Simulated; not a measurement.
# Optical phonon frequencies of zinc-blende ZnSe scaled from CdSe by reduced mass and lattice constant

## Problem

The optical phonons of ZnSe set the band of strong infrared reflection and, through their overtones, the long-wavelength limit of ZnSe windows. They also scatter electrons in layers and alloys of ZnSe with CdSe. Suppose that the transverse and longitudinal frequencies at long wavelength are known for zinc-blende CdSe. ZnSe has the same structure and the same anion, with a lighter and smaller cation.

| quantity | symbol | value | unit | origin |
| --- | --- | --- | --- | --- |
| lattice constant of CdSe | $a_A$ | 6.0078 | Å | computed [1] |
| reduced mass of CdSe | $\mu_A$ | 46.39 | u | from tabulated atomic masses |
| size of the Born charge in CdSe | $Z^*_A$ | 2.21 | e | computed [1] |
| electronic dielectric constant of CdSe | $\varepsilon_{\infty,A}$ | 8.637 | – | computed [1] |
| lattice constant of ZnSe | $a_B$ | 5.5675 | Å | computed [1] |
| reduced mass of ZnSe | $\mu_B$ | 35.77 | u | from tabulated atomic masses |
| size of the Born charge in ZnSe | $Z^*_B$ | 1.97 | e | computed [1] |
| electronic dielectric constant of ZnSe | $\varepsilon_{\infty,B}$ | 7.519 | – | computed [1] |
| transverse optical frequency of CdSe | $\tilde\nu_{T,A}$ | 175.0 | cm⁻¹ | computed [1] |
| longitudinal optical frequency of CdSe | $\tilde\nu_{L,A}$ | 204.2 | cm⁻¹ | computed [1] |

[1] Computed: unnamed code, DFT LDA, scalar-relativistic, plane waves, PAW.

(a) What transverse frequency follows for ZnSe if only the reduced mass is changed?

(b) How should the force constant depend on the lattice constant if the interaction is Coulombic, and how if it is covalent? What frequencies result?

(c) Under what condition does the longitudinal frequency scale by the same factor as the transverse one, and how well do these two crystals meet it?

(d) Which power of the lattice constant does a full calculation for ZnSe imply, and how far can the scaling be trusted here?

## Solution

### Two masses on one spring

In the long-wavelength optical mode the two sublattices move against each other, with

$$\omega^2=\frac{\Phi}{\mu},$$

where $\Phi$ is the force constant and $\mu$ the reduced mass of the cell. The first approximation is that $\Phi$ is the same in both crystals. The mass factor is then

$$f_m=\sqrt{\frac{\mu_A}{\mu_B}}=\sqrt{\frac{46.39}{35.77}}=1.139,$$

and the transverse frequency becomes

$$\tilde\nu_T^{(0)}=\tilde\nu_{T,A}\,f_m=175.0\ \text{cm}^{-1}\times1.139=199.3\ \text{cm}^{-1}.$$

### How the spring stiffens in a smaller cell

The second approximation replaces the constant spring by a scaled one. If the crystals are truly homologous, the energy for a relative displacement $u$ has one common form,

$$U=C\,a^{-n}\,g(u/a),$$

with the same $C$ and $g$ for both. Differentiating twice with respect to $u$ brings down a factor $a^{-2}$, so $\Phi\propto a^{-(n+2)}$.

Coulomb energies between fixed charges go as $1/a$, which gives $\Phi\propto a^{-3}$. Covalent matrix elements go as $\hbar^2/(md^2)$, with the bond length $d$ proportional to $a$, which gives $\Phi\propto a^{-4}$. The frequency takes the square root of these factors. With

$$f_a=\frac{a_A}{a_B}=\frac{6.0078}{5.5675}=1.079,$$

the two laws yield

$$\tilde\nu_T^{(3)}=175.0\ \text{cm}^{-1}\times1.139\times1.079^{3/2}=223.4\ \text{cm}^{-1},$$

$$\tilde\nu_T^{(4)}=175.0\ \text{cm}^{-1}\times1.139\times1.079^{2}=232.1\ \text{cm}^{-1}.$$

### The field of the longitudinal mode

A longitudinal displacement sets up a polarization $P=Z^*eu/\Omega$ and with it a macroscopic field $-P/(\varepsilon_0\varepsilon_\infty)$, which pulls the ions back. The added restoring force gives

$$\omega_L^2-\omega_T^2=\frac{Z^{*2}e^2}{\varepsilon_0\varepsilon_\infty\,\mu\,\Omega},\qquad \Omega=\frac{a^3}{4}.$$

If $Z^{*2}/\varepsilon_\infty$ is the same in both crystals, the right-hand side scales as $1/(\mu a^3)$. With $\Phi\propto a^{-3}$ this is also the scaling of $\omega_T^2$, so both frequencies grow by one factor:

$$\tilde\nu_L^{(3)}=204.2\ \text{cm}^{-1}\times1.139\times1.079^{3/2}=260.7\ \text{cm}^{-1}.$$

The condition can be checked with the computed charges and dielectric constants:

$$r_Z=\frac{Z_B^{*2}/\varepsilon_{\infty,B}}{Z_A^{*2}/\varepsilon_{\infty,A}}=\frac{1.97^2/7.519}{2.21^2/8.637}=\frac{0.5161}{0.5655}=0.913.$$

It is met to about 9 %, with ZnSe on the low side.

### The exponent implied by linear response

A linear-response calculation for ZnSe, at the same level as the CdSe data, gives a transverse frequency of 217.8 cm⁻¹. Setting $\Phi\propto a^{-p}$ and solving for the exponent,

$$p=\frac{2\ln(217.8/199.3)}{\ln 1.079}=2.3.$$

| quantity | model | reference value | unit | model less reference |
| --- | --- | --- | --- | --- |
| transverse frequency, mass factor alone, against linear response for ZnSe | 199.3 | 217.8 (a) | cm⁻¹ | −18 (−8.5 %) |
| transverse frequency, Φ ∝ a^(−3), against linear response for ZnSe | 223.4 | 217.8 (a) | cm⁻¹ | +5.6 (+2.6 %) |
| transverse frequency, Φ ∝ a^(−4), against linear response for ZnSe | 232.1 | 217.8 (a) | cm⁻¹ | +14 (+6.6 %) |
| longitudinal frequency, Φ ∝ a^(−3), against linear response for ZnSe | 260.7 | 252.9 (a) | cm⁻¹ | +7.8 (+3.1 %) |

(a) Full calculation, as in [1].

The mass alone leaves the transverse frequency 8.5 % too low. Adding the lattice constant with the Coulomb exponent brings both frequencies to about 3 % of the full calculation, on the high side. The covalent exponent overshoots by 6.6 %. This tests the transfer between two computed crystals; it does not test either computed frequency against a measured one.

### Why the estimates are too high

The transverse force constant is a short-range restoring part less an attraction from the surrounding dipoles, and such a difference need not follow a single power of $a$. The charges help to tell which part is responsible. The Born charge is smaller in ZnSe, and the lower $\varepsilon_\infty$ only partly makes up for it, as $r_Z$ shows. The dipole attraction in ZnSe is therefore weaker than fixed charges would make it. Taken alone, this would put the true transverse frequency above the $a^{-3}$ estimate, whereas it lies below. It can be argued, then, that the short-range part stiffens more slowly than $a^{-3}$ on going from CdSe to ZnSe. A plausible reason, offered as conjecture, is that only the cation is exchanged: the Zn–Se bond is not simply a compressed Cd–Se bond.

The longitudinal estimate inherits this error and adds one of its own. The splitting term makes up about a quarter of $\omega_L^2$, so overstating it by some 9 % raises $\tilde\nu_L$ by roughly 1 %, or about 3 cm⁻¹ of the 7.8 cm⁻¹ excess. The rest comes from the transverse part.

For this pair, then, reduced mass and lattice constant suffice for an estimate good to a few per cent, provided the exponent is three. That success does not show the forces to be purely Coulombic, since the implied exponent lies below both laws. The scaling would fail badly in a crystal with a soft transverse mode, where the two parts of $\Phi$ nearly cancel and a small error in either becomes a large one in the frequency.

### The next better calculation

The next step is to keep the scaled transverse frequency but give the splitting term the charge and dielectric constant of ZnSe itself. This lowers the longitudinal estimate by the 1 % found above and leaves the transverse one unchanged.

The size of that correction depends on the electronic gaps. In the table below, the first row belongs to ZnSe and the second to CdSe.

The runs behind the computed values (settings):

| task | program | k mesh | cutoff | occupations | volume an atom (Å³) | gap on the mesh (eV) |
| --- | --- | --- | --- | --- | --- | --- |
| phonons by linear response | unnamed code | 8×8×8 | 420 eV | fixed | 21.572 | 1.25 |
| phonons by linear response | unnamed code | 10×10×10 | 420 eV | fixed | 27.105 | 0.40 |

The smaller gap belongs to CdSe, whose electrons are the easier to polarize, in line with its larger $\varepsilon_\infty$. LDA usually makes gaps too small and $\varepsilon_\infty$ too large. In $r_Z$ such errors cancel only as far as they are the same fraction in both crystals, so a comparison with measured frequencies would call for dielectric constants from a functional with better gaps.

Measured cost of this study's runs, whether or not they are used above (LDA, 2 atoms, cutoff 420 eV), on shared hosts:

| run | formula | k-mesh | hardware | runs | wall time |
| --- | --- | --- | --- | --- | --- |
| cell relaxation | ZnSe | 8×8×8 | 4 threads of Arm Neoverse V1 | 2 | 1.6 to 3.8 s each |
| DFPT phonons | ZnSe | 8×8×8 | 4 threads of Arm Neoverse V1 | 1 | 22 s |
| cell relaxation | ZnSe | 12×12×12 | 4 threads of Arm Neoverse V1 | 1 | 3.5 s |
| cell relaxation | CdSe | 10×10×10 | 2 threads of Arm Neoverse V2 | 2 | 4.6 to 12 s each |
| relaxation of atoms and states at listed k-points | CdSe | 8×8×8 | 2 threads of Arm Neoverse V2 | 2 | 9.2 to 10 s each |
| DFPT phonons | CdSe | 10×10×10 | 2 threads of Arm Neoverse V2 | 1 | 65 s |

[Starting structures of one or more of these runs were taken from the Crystallography Open Database and the Materials Project.]
